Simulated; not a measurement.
# CaO (Lime, Fm-3m): modes against biaxial strain in the (111) plane, part 2 of 3

Aim: how do the optical modes of CaO (Lime, Fm-3m) shift and split under this strain?

DFT LDA, scalar-relativistic, plane waves, PAW; PAW set soft_1.

So far. Step 3 (Tight relaxation): The forces vanish by symmetry and the pressure is -0.003 GPa, within the tolerances set. The cell now holds 13.04 Å³/atom.

## Step 4: Zone-centre response at rest

The modes at rest are the reference of the series, and the response to a field gives the dielectric tensor and the Born charges.

Contents of input.yaml:

```yaml
crystal:
  lattice:
    - [0.0, 2.3536805521, 2.3536805521]
    - [2.3536805521, 0.0, 2.3536805521]
    - [2.3536805521, 2.3536805521, 0.0]
  atoms:
    - { symbol: O, position: [0.5, 0.5, 0.5] }
    - { symbol: Ca, position: [0.0, 0.0, 0.0] }
kpoints:
  mp_grid: { grid: [8, 8, 8] }
hamiltonian:
  xc: lda
  pseudopotentials: { kind: paw, paw: { folder: soft_1 }, xc_functional: pbe }
scf:
  occupations: { method: fixed }
output:
  eigenvalues: true
phonons:
  method: dfpt
  dielectric: true
  rigid_motions: translations
```

Started as:

```bash
$ dft run input.yaml --threads 4 --pin off --max-ram 10240MiB --backend cpu --events-out ev --progress --plain --runs-dir out
```

Numbers of over 12 decimals in the logs are rounded to 6 here.

What it wrote:

```text
[...]
Crystal: 2 atoms, lattice volume = 26.078 Å³
Basis set: ecut = 420 eV, 531 PW (Γ), exchange–correlation on 48×48×48 points (8 copies of the dense FFT grid, shifted against one another)
Bands: 12, of which v1, the nominal top of the filled ones, is band 8 counted from 1 (7 counted from 0)
Symmetry: 48 space group operations
k-points: 59 of 512 (irreducible under 8 space group operations, time reversal used)
[...]
SCF iter   1: F=—  HF=-2332.354627 eV  |F-HF|=—  |Δ(HF+E_count)|=         —  Δρ=1.11e-1  dr2=2.89e0  ethr=3.10e-3  ⟨swp⟩=4.0  Hψ=4151  notcnv=0  defer=6
[...]
SCF iter   9: F=-2331.648079 eV  HF=-2331.648079 eV  |F-HF|=3.64e-12  |Δ(HF+E_count)|=  2.23e-11  Δρ=1.01e-7  dr2=2.91e-12  ethr=1.00e-12  ⟨swp⟩=7.2  Hψ=4286  notcnv=0
SCF 1 converged in 9 iterations: F = -2331.648079 eV  dr2 = 2.91e-12
[...]
DFPT response loops at Γ: preconditioner auto → none (the input reference at scf.mixing.eps_inf says where Resta's filter doesn't serve); β = 0.50; Broyden in place of MSR1
── the response to a field inside a basis, on 8×8×8 k-points: an SCF that follows is theirs, and a resumed run solves both again ──
Bands: 9, of which v1, the nominal top of the filled ones, is band 8 counted from 1 (7 counted from 0)
k-points: 60 of 512 (irreducible under 12 space group operations)
[...]
Eigensolver: Dense (60 Hₖ)
SCF iter   1: F=—  HF=-2331.649956 eV  |F-HF|=—  |Δ(HF+E_count)|=         —  Δρ=5.84e-4  dr2=1.29e-5  ethr=1.00e-1
[...]
SCF iter   4: F=-2331.649954 eV  HF=-2331.649954 eV  |F-HF|=1.04e-9  |Δ(HF+E_count)|=   9.20e-7  Δρ=1.41e-5  dr2=1.48e-8  ethr=2.56e-8
SCF 1 converged in 4 iterations: F = -2331.649954 eV  dr2 = 1.48e-8
[...]
SCF converged after 9 iterations
Free energy (F): -2331.648079 eV
[...]
Internal energy: -2331.648079 eV  (E = F + TS)
E sigma→0 (E₀):  -2331.648079 eV
Fermi energy:    8.007815 eV
[...]
--- Band table (eV; the first three rows and the last of 59) ---
  k-point 0: bands = [... 4 lower, -7.3202, 8.0078, 8.0078, 8.0078, 13.0990, 14.2775, 14.2775, 14.2775]
  k-point 1: bands = [... 4 lower, -7.0142, 7.4393, 7.7681, 7.7681, 13.7918, 14.2416, 14.5682, 14.5682]
  k-point 2: bands = [... 4 lower, -6.4388, 6.3622, 7.2602, 7.2602, 14.3292, 15.2787, 15.3343, 15.3343]
  k-point 58: bands = [... 4 lower, -6.5413, 6.5980, 6.9379, 6.9379, 14.3960, 14.3960, 16.8291, 17.9781]
--- Phonons (Γ-DFPT): 2 representative perturbations + reference, on 59 of 512 k-points (Σ response iterations 7) ---
  k mesh reduced under 8 symmetry operations, with k and −k counted as one. Each operation leaves every solved perturbation unchanged. A smaller set is not considered because the run solves the response to a homogeneous field
  ASR residual: 7.795e-5 → 0.000e0 eV/Å²; symmetrization residual: 1.687e-8 eV/Å²
  ASR residual per site (eV/Å²): 7.80e-5 1.09e-5
  Γ frequencies (cm⁻¹): 0.00 0.00 0.00 290.66 290.66 290.66
  ε∞ (high-frequency dielectric tensor):
        3.881526     0.000000    -0.000000
        0.000000     3.881526     0.000000
       -0.000000     0.000000     3.881526
  ε⁰ (static dielectric tensor: ions relaxed, cell fixed):
       14.896847    -0.000000     0.000000
       -0.000000    14.896847    -0.000000
        0.000000    -0.000000    14.896847
  ε⁰ − ε∞ (ionic part):
       11.015321    -0.000000     0.000000
       -0.000000    11.015321    -0.000000
        0.000000    -0.000000    11.015321
  softest optical mode at Γ: 290.66 cm⁻¹; the repairs (sum rule, projections) moved no ω² at Γ by more than (1.15 cm⁻¹)²
  Born effective charges Z* (e; rows j = field, columns β = displacement):
    site 0:
        -2.37474   -0.00000    0.00000
         0.00000   -2.37474    0.00000
        -0.00000   -0.00000   -2.37474
    site 1:
         2.37474    0.00000   -0.00000
        -0.00000    2.37474   -0.00000
         0.00000    0.00000    2.37474
  Z* charge neutrality: 5.098e-4 e pre-enforcement
  solved inside a basis spanned on kpoints, on 8×8×8 k-points, its susceptibility summed on 12×12×12: ε∞ is read to err by 8.8e-3, Z* by 1.1e-2 e (field_mesh: kpoints solves on kpoints); Z* is corrected for what the basis lacks
  optical modes at Γ without the LO–TO term, one row a degenerate level:
      ω (cm⁻¹)  modes    IR ((D/Å)²/amu)
        290.66      3            34.1350
  optical modes at Γ + LO–TO along q̂ = [1.0000, 0.0000, 0.0000]:
      ω (cm⁻¹)  modes    IR ((D/Å)²/amu)
        290.66      2            22.7567
        569.42      1            11.3783
  optical modes at Γ + LO–TO along q̂ = [0.0000, 1.0000, 0.0000]:
      ω (cm⁻¹)  modes    IR ((D/Å)²/amu)
        290.66      2            22.7567
        569.42      1            11.3783
  optical modes at Γ + LO–TO along q̂ = [0.0000, 0.0000, 1.0000]:
      ω (cm⁻¹)  modes    IR ((D/Å)²/amu)
        290.66      2            22.7567
        569.42      1            11.3783
```

Wall time 14 s (4 threads of Intel Xeon at 2.50GHz (Skylake/Cascade Lake), shared host); peak memory 0.41 GiB.

This step gave:

| Quantity | Value |
| --- | --- |
| sum-rule residual before enforcement | 7.80e-5 eV/Å² |
| miss of the charge sum rule | 5.10e-4 e |
| estimated error of the dielectric tensor | 0.008776 |
| estimated error of the Born charges | 0.01084 e |
| point group | m-3m |
| highest optical mode at the zone centre (no LO-TO term) | 290.7 cm⁻¹ |
| lowest optical zone-centre mode | 290.7 cm⁻¹ |
| mean high-frequency dielectric constant | 3.882 |
| largest Born charge (third of the trace) | -2.375 e |
| mean static dielectric constant | 14.90 |
| top of the zone-centre spectrum with the field | 569.4 cm⁻¹ |

Without the LO-TO term. Patterns of degenerate modes are one choice out of their space. Modes at Γ, with each element's share of the kinetic energy:

```
mode  frequency (cm⁻¹)  symmetry  O %  Ca %
   1               0.0  acoustic   29    71
   2               0.0  acoustic   29    71
   3               0.0  acoustic   29    71
   4             290.7       T1u   71    29
   5             290.7       T1u   71    29
   6             290.7       T1u   71    29
```

Displacements in mode 6 (290.7 cm⁻¹), the largest set to 1:
```
O1   0.00  0.00  1.00
Ca2  0.00  0.00 -0.40
```

Optical modes at the zone centre, without and with the macroscopic field of the longitudinal modes; each column is sorted by frequency, so a row need not hold one and the same mode. Modes with and without the field, by row:

```
rank among optical modes  no field (cm⁻¹)  q along (1, 0, 0) (cm⁻¹)
                       1            290.7                     290.7
                       2            290.7                     290.7
                       3            290.7                     569.4
```

Born charge (rows field, columns displacement) (e), principal values of the symmetric part by kind of site:

```
atom  atoms with these values    low  middle   high   mean
  O1                        1  -2.37   -2.37  -2.37  -2.37
 Ca2                        1   2.37    2.37   2.37   2.37
```

In full for Ca2:

```
2.37 0.00 0.00
0.00 2.37 0.00
0.00 0.00 2.37
```

High-frequency dielectric tensor:

```
3.88 0.00 0.00
0.00 3.88 0.00
0.00 0.00 3.88
```

Static dielectric tensor (ions relaxed, fixed cell):

```
14.90  0.00  0.00
 0.00 14.90  0.00
 0.00  0.00 14.90
```

Transverse modes. Infrared lines, with heights relative to the strongest:

```
position (cm⁻¹)  label  relative intensity
            291    T1u                 100
```

Before it was imposed, the acoustic sum rule was missed by 7.8e-5 eV/Å² and the charge sum rule by 5.1e-4 e. Small misses are needed for a sound result but don't prove that mesh and cutoff are converged. The lowest optical mode is real, 291 cm⁻¹.

## Step 5: A member of the series: biaxial strain of +4 % in the (111) plane

The cell takes a biaxial strain of +4 % in the (111) plane. The strained lengths are held, while the rest of the cell and the atoms relax.

input.yaml, the sections that differ from step 4:

```yaml
crystal:
  lattice:
    - [-0.0932683534, 2.3545594207, 2.3545594207]
    - [2.3545594207, -0.0932683534, 2.3545594207]
    - [2.3545594207, 2.3545594207, -0.0932683534]
  atoms:
    - { symbol: O, position: [0.5, 0.5, 0.5] }
    - { symbol: Ca, position: [0.0, 0.0, 0.0] }
  conventional_axes: [[-1, 1, 0], [0, -1, 1], [1, 1, 1]]
output:
  forces: true
  stress: true
  eigenvalues: true
relax:
  adjacent_minimum: "off"
  f_tol: 0.001
  max_steps: 60
  cell: { stress_tol: 0.01, fix: [a, b, gamma] }
# kpoints, hamiltonian, scf: as in step 4
# phonons: removed
```

What it wrote:

```text
[...]
Crystal: 2 atoms, lattice volume = 27.658 Å³
Basis set: ecut = 420 eV, 537 PW (Γ)
Bands: 12, of which v1, the nominal top of the filled ones, is band 8 counted from 1 (7 counted from 0)
Symmetry: 12 space group operations
[...]
k-points: 65 of 512
[...]
k-point 64: bands = [... 4 lower, -6.5589, 4.7155, 5.9650, 5.9650, 14.5304, 15.7973, 16.0151, 16.0151]
--- Relaxed structure (4 steps of the walk, 4 accepted, 2 SCFs on fresh bases) ---
[...]
cell:  # Å, volume = 27.4701 Å³
    - [-0.103695, 2.344133, 2.344133]
    - [2.344133, -0.103695, 2.344133]
    - [2.344133, 2.344133, -0.103695]
  atoms:
    - { symbol: O, position: [0.500000, 0.500000, 0.500000] }
    - { symbol: Ca, position: [0, 0, 0] }
[key lines of the parts left out:]
SCF converged after 6 iterations
Free energy (F): -2331.584631 eV
Fermi energy:    7.564960 eV
P = ⅓ Tr σ = -6.1469 GPa (-61.469 kbar)
```

Elapsed: 8.3 s, on 4 threads; peak memory 0.32 GiB.

The steps of the relaxation:

```
step  energy less that of the first step (eV)  largest force component (eV/Å)  pressure (GPa)  volume (Å³)
   1                                   0.0000                          0.0000           -6.79        27.66
   2                                  -0.0012                          0.0000           -5.90        27.41
   3                                  -0.0011                          0.0000           -6.14        27.48
  4*                                  -0.0007                          0.0000           -6.17        27.48
   5                                  -0.0007                          0.0000           -6.15        27.47
  6*                                  -0.0007                          0.0000           -6.15        27.47
```

Relaxation steps marked * repeat the geometry before them on a plane-wave basis chosen anew for their cell, so energy and pressure can jump there.

Forces are held to the 12 operations that the run works with; a distortion that breaks them can't arise in this run.

```
conventional cell, symmetrised  before  after  change
                         a (Å)   3.462  3.462  -0.0 %
                         b (Å)   3.462  3.462  -0.0 %
                         c (Å)   7.995  7.941  -0.7 %
              volume (Å³/atom)   13.83  13.74  -0.7 %
```

The relaxed structure:

```xyz
2
Lattice="-0.1037 2.3441 2.3441 2.3441 -0.1037 2.3441 2.3441 2.3441 -0.1037" Properties=species:S:1:pos:R:3 pbc="T T T"
O     2.2923    2.2923    2.2923
Ca    0.0000    0.0000    0.0000
```

This step gave:

| Item | Value |
| --- | --- |
| pressure | -6.147 GPa |
| gap on the k-mesh | 3.319 eV |
| volume per atom | 13.74 Å³ |

The forces vanish by symmetry.

## Step 6: Modes of this member: biaxial strain of +4 % in the (111) plane

The zone-centre modes follow for biaxial strain of +4 % in the (111) plane, with the response to a field.

input.yaml, the sections that differ from step 5:

```yaml
crystal:
  lattice:
    - [-0.1036948832, 2.3441328909, 2.3441328909]
    - [2.3441328909, -0.1036948832, 2.3441328909]
    - [2.3441328909, 2.3441328909, -0.1036948832]
  atoms:
    - { symbol: O, position: [0.5, 0.5, 0.5] }
    - { symbol: Ca, position: [0.0, 0.0, 0.0] }
output:
  eigenvalues: true
phonons:
  method: dfpt
  dielectric: true
  rigid_motions: translations
# kpoints, hamiltonian, scf: as in step 5
# relax: removed
```

What it wrote:

```text
[...]
Crystal: 2 atoms, lattice volume = 27.470 Å³
Basis set: ecut = 420 eV, 531 PW (Γ), exchange–correlation on 48×48×48 points (8 copies of the dense FFT grid, shifted against one another)
Bands: 12, of which v1, the nominal top of the filled ones, is band 8 counted from 1 (7 counted from 0)
Symmetry: 12 space group operations
k-points: 150 of 512 (irreducible under 2 space group operations, time reversal used)
[...]
SCF iter   1: F=—  HF=-2332.361176 eV  |F-HF|=—  |Δ(HF+E_count)|=         —  Δρ=1.15e-1  dr2=3.31e0  ethr=3.10e-3  ⟨swp⟩=4.2  Hψ=10596  notcnv=0  defer=12
[...]
SCF iter   8: F=-2331.584632 eV  HF=-2331.584632 eV  |F-HF|=2.46e-11  |Δ(HF+E_count)|=   1.54e-9  Δρ=3.58e-7  dr2=3.65e-11  ethr=1.00e-12  ⟨swp⟩=7.8  Hψ=11561  notcnv=0
SCF 1 converged in 8 iterations: F = -2331.584632 eV  dr2 = 3.65e-11
[...]
NSCF: frozen V_eff on 5 k-points
[...]
Bands: 9, of which v1, the nominal top of the filled ones, is band 8 counted from 1 (7 counted from 0)
k-points: 60 of 512
[...]
Eigensolver: Dense (60 Hₖ)
SCF iter   1: F=—  HF=-2331.586409 eV  |F-HF|=—  |Δ(HF+E_count)|=         —  Δρ=5.77e-4  dr2=1.34e-5  ethr=1.00e-1
[...]
SCF iter   4: F=-2331.586406 eV  HF=-2331.586406 eV  |F-HF|=1.21e-9  |Δ(HF+E_count)|=   8.36e-7  Δρ=1.36e-5  dr2=1.48e-8  ethr=2.41e-8
SCF 1 converged in 4 iterations: F = -2331.586406 eV  dr2 = 1.48e-8
[...]
SCF converged after 8 iterations
Free energy (F): -2331.584632 eV
[...]
Internal energy: -2331.584632 eV  (E = F + TS)
E sigma→0 (E₀):  -2331.584632 eV
Fermi energy:    7.564956 eV
[...]
--- Band table (eV; the first three rows and the last of 150) ---
  k-point 0: bands = [... 4 lower, -7.8071, 7.3642, 7.3642, 7.5650, 12.0133, 13.2920, 13.2920, 14.0908]
  k-point 1: bands = [... 4 lower, -7.5689, 6.8334, 7.1436, 7.3495, 12.6811, 13.3548, 13.5531, 14.2960]
  k-point 2: bands = [... 4 lower, -7.0879, 5.8127, 6.6737, 6.9285, 13.5498, 14.0347, 14.2263, 14.9910]
  k-point 149: bands = [... 4 lower, -6.5589, 4.7155, 5.9650, 5.9650, 14.5304, 15.7972, 16.0152, 16.0152]
[...]
ASR residual: 2.820e-4 → 0.000e0 eV/Å²; symmetrization residual: 1.589e-7 eV/Å²
  ASR residual per site (eV/Å²): 5.61e-5 2.82e-4
  Γ frequencies (cm⁻¹): 0.00 0.00 0.00 243.97 249.74 249.74
  ε∞ (high-frequency dielectric tensor):
        3.868326    -0.033406    -0.033406
       -0.033406     3.868326    -0.033406
       -0.033406    -0.033406     3.868326
  ε⁰ (static dielectric tensor: ions relaxed, cell fixed):
       18.074061    -0.177059    -0.177059
       -0.177059    18.074061    -0.177059
       -0.177059    -0.177059    18.074061
  ε⁰ − ε∞ (ionic part):
       14.205735    -0.143653    -0.143653
       -0.143653    14.205735    -0.143653
       -0.143653    -0.143653    14.205735
[...]
Born effective charges Z* (e; rows j = field, columns β = displacement):
    site 0:
        -2.36000    0.03018    0.03018
         0.03018   -2.36000    0.03018
         0.03018    0.03018   -2.36000
    site 1:
         2.36000   -0.03018   -0.03018
        -0.03018    2.36000   -0.03018
        -0.03018   -0.03018    2.36000
  Z* charge neutrality: 7.155e-4 e pre-enforcement
[...]
optical modes at Γ without the LO–TO term, one row a degenerate level:
      ω (cm⁻¹)  modes    IR ((D/Å)²/amu)
        243.97      1            10.6700
        249.74      2            23.0537
  optical modes at Γ + LO–TO along q̂ = [1.0000, 0.0000, 0.0000]:
      ω (cm⁻¹)  modes    IR ((D/Å)²/amu)
        245.79      1            10.9364
        249.74      1            11.5268
        535.82      1            11.2604
  optical modes at Γ + LO–TO along q̂ = [0.0000, 1.0000, 0.0000]:
      ω (cm⁻¹)  modes    IR ((D/Å)²/amu)
        245.79      1            10.9364
        249.74      1            11.5268
        535.82      1            11.2604
  optical modes at Γ + LO–TO along q̂ = [0.0000, 0.0000, 1.0000]:
      ω (cm⁻¹)  modes    IR ((D/Å)²/amu)
        245.79      1            10.9364
        249.74      1            11.5268
        535.82      1            11.2604
```

Run time: 27 s. Hardware: 4 threads; peak memory 0.49 GiB.

Numbers from this step:

```yaml
sum_rule_residual_before_enforcement: 2.82e-4 eV/Å²
miss_of_the_charge_sum_rule: 7.16e-4 e
estimated_error_of_the_dielectric_tensor: 0.008964
estimated_error_of_the_born_charges: 0.01111 e
point_group: -3m
highest_optical_mode_at_the_zone_centre_no_lo_to_term: 249.7 cm⁻¹
lowest_optical_zone_centre_mode: 244.0 cm⁻¹
mean_high_frequency_dielectric_constant: 3.868
largest_born_charge_third_of_the_trace: -2.36 e
mean_static_dielectric_constant: 18.07
top_of_the_zone_centre_spectrum_with_the_field: 535.8 cm⁻¹
```

Without the LO-TO term. Patterns of degenerate modes are one choice out of their space. Modes at Γ, with each element's share of the kinetic energy:

```
mode  frequency (cm⁻¹)  symmetry  O %  Ca %
   1               0.0  acoustic   29    71
   2               0.0  acoustic   29    71
   3               0.0  acoustic   29    71
   4             244.0       A2u   71    29
   5             249.7        Eu   71    29
   6             249.7        Eu   71    29
```

Transverse modes. Lines of the infrared spectrum (strongest = 100):

```
position (cm⁻¹)  label  relative intensity
            244    A2u                  46
            250     Eu                 100
```

Without the LO-TO term the lowest optical mode is real, 244 cm⁻¹, and the highest lies at 249.7 cm⁻¹.

Between step 4 and this run (strain 4 %) the value for the mean static dielectric tensor (ions relaxed, fixed cell) moves from 14.9 to 18.1 (+21 %).

## Step 7: A member of the series: biaxial strain of -4 % in the (111) plane

The cell takes a biaxial strain of -4 % in the (111) plane. The strained lengths are held, while the rest of the cell and the atoms relax.

input.yaml, the sections that differ from step 6:

```yaml
crystal:
  lattice:
    - [0.0928316607, 2.3523649908, 2.3523649908]
    - [2.3523649908, 0.0928316607, 2.3523649908]
    - [2.3523649908, 2.3523649908, 0.0928316607]
  atoms:
    - { symbol: O, position: [0.5, 0.5, 0.5] }
    - { symbol: Ca, position: [0.0, 0.0, 0.0] }
  conventional_axes: [[-1, 1, 0], [0, -1, 1], [1, 1, 1]]
output:
  forces: true
  stress: true
  eigenvalues: true
relax:
  adjacent_minimum: "off"
  f_tol: 0.001
  max_steps: 60
  cell: { stress_tol: 0.01, fix: [a, b, gamma] }
# kpoints, hamiltonian, scf: as in step 6
# phonons: removed
```

What it wrote:

```text
[...]
Crystal: 2 atoms, lattice volume = 24.494 Å³
Basis set: ecut = 420 eV, 489 PW (Γ)
Bands: 12, of which v1, the nominal top of the filled ones, is band 8 counted from 1 (7 counted from 0)
Symmetry: 12 space group operations
[...]
k-points: 65 of 512
[...]
k-point 64: bands = [... 4 lower, -4.8670, 5.7298, 7.5026, 7.5026, 15.9965, 17.3666, 17.3666, 18.0056]
--- Relaxed structure (4 steps of the walk, 4 accepted, 2 SCFs on fresh bases) ---
[...]
cell:  # Å, volume = 24.6478 Å³
    - [0.102882, 2.362415, 2.362415]
    - [2.362415, 0.102882, 2.362415]
    - [2.362415, 2.362415, 0.102882]
  atoms:
    - { symbol: O, position: [0.500000, 0.500000, 0.500000] }
    - { symbol: Ca, position: [0, 0, 0] }
[key lines of the parts left out:]
SCF converged after 6 iterations
Free energy (F): -2331.574211 eV
Fermi energy:    8.805264 eV
P = ⅓ Tr σ = 7.9515 GPa (79.515 kbar)
```

Elapsed: 8.5 s, on 4 threads; peak memory 0.32 GiB; 20 s of CPU time.

The steps of the relaxation:

```
step  energy less that of the first step (eV)  largest force component (eV/Å)  pressure (GPa)  volume (Å³)
   1                                   0.0000                          0.0000            9.04        24.49
   2                                  -0.0003                          0.0000            7.58        24.70
   3                                  -0.0005                          0.0000            7.95        24.64
  4*                                  -0.0009                          0.0000            7.98        24.64
   5                                  -0.0009                          0.0000            7.95        24.65
  6*                                  -0.0009                          0.0000            7.95        24.65
```

Relaxation steps marked * repeat the geometry before them on a plane-wave basis chosen anew for their cell, so energy and pressure can jump there.

Forces are held to the 12 operations that the run works with; a distortion that breaks them can't arise in this run.

```
conventional cell, symmetrised  before  after  change
                         a (Å)   3.195  3.195  +0.0 %
                         b (Å)   3.195  3.195  +0.0 %
                         c (Å)   8.310  8.362  +0.6 %
              volume (Å³/atom)   12.25  12.32  +0.6 %
```

The relaxed structure:

```xyz
2
Lattice="0.1029 2.3624 2.3624 2.3624 0.1029 2.3624 2.3624 2.3624 0.1029" Properties=species:S:1:pos:R:3 pbc="T T T"
O     2.4139    2.4139    2.4139
Ca    0.0000    0.0000    0.0000
```

This step gave:

```
pressure          : 7.951 GPa
gap on the k-mesh : 3.279 eV
volume per atom   : 12.32 Å³
```

The forces vanish by symmetry.

[end of part 2 of 3]

[Logs are printed without paths, hosts, clocks, repeated set-up lines and the standing remarks that a program may print on its own settings, such as how far it seeks lower states.]

[Hosts, paths, dates, database ids (printed as entryN), source tags and the programs' standing remarks are cut or masked in the printed files.]
